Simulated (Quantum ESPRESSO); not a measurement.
# PbF2 (Fluorocronite): electronic free energy of the static lattice less the lowest against volume, fitted and tested on a withheld row

The database entry behind the starting cell differs from later determinations by our own check (0.1 to 0.3 % short, probably kX units), so it need not match the best structure at ambient conditions.

System: PbF2 (Fluorocronite), 1 Pb and 2 F in the cell, space group Fm-3m. From the study “PbF2 (Fluorocronite): a mode Grüneisen parameter, worked out”.

Method: DFT PBE, scalar-relativistic, plane waves, GBRV ultrasoft pseudopotentials (Quantum ESPRESSO 7.5). Settings shared by all rows: cutoff 55 Ry, 8×8×8 k-mesh, fixed occupations, SCF threshold 1.00e-12 Ry.

Each row is one run; the cell is scaled evenly and the fractional positions agree within 0.0002.

Results; the value marked ? is withheld (times on 4 MPI ranks of Arm Neoverse V2, shared host):

| volume (Å³/atom) | electronic free energy of the static lattice less the lowest (meV/atom) | time |
| --- | --- | --- |
| 16.871 | 15.47 | 12 s |
| 17.409 | 3.72 | 13 s |
| 17.948 | 0.00 | 11 s |
| 18.486 | ? | 10 s |
| 19.024 | 11.78 | 11 s |

Q: Choose a law, fit it, and give the withheld electronic free energy of the static lattice less the lowest (volume = 18.486 Å³/atom).

**Law.** Energy against volume follows the Birch–Murnaghan form, which is a polynomial in the Eulerian strain: second order (which fixes B′ at 4), a parabola in t = (V/17.948)^(−2/3) − 1. In symbols, E = c0 + c1 t + c2 t², with electronic free energy of the static lattice less the lowest in meV/atom.

**Fit.** Least squares on 4 rows gives c0 = -0.03679, c1 = 11.495 and c2 = 8459.29.

| volume (Å³/atom) | t | computed | fit | computed − fit |
| --- | --- | --- | --- | --- |
| 16.871 | 0.042118 | 15.47 | 15.453 | 0.017 |
| 17.409 | 0.020536 | 3.72 | 3.767 | -0.047 |
| 17.948 | 0 | 0.00 | -0.037 | 0.037 |
| 19.024 | -0.038071 | 11.78 | 11.787 | -0.007 |

The slope vanishes at t = -6.79e-4, so the minimum lies at V = 17.948 × (1 + t)^(−3/2) = 17.97 Å³/atom. There B = V d²E/dV² = (4/9)(1 + t)² (d²E/dt²) / V = 67 GPa.

**Prediction.** At volume = 18.486 Å³/atom, t = -0.019497, so the law predicts 2.955 meV/atom. The computed value is 3.05 meV/atom, 0.095 above the prediction. The row lies between fitted rows, so this is an interpolation.

[Hosts, paths, dates, database ids (printed as entryN), source tags and the programs' standing remarks are cut or masked in the printed files.]
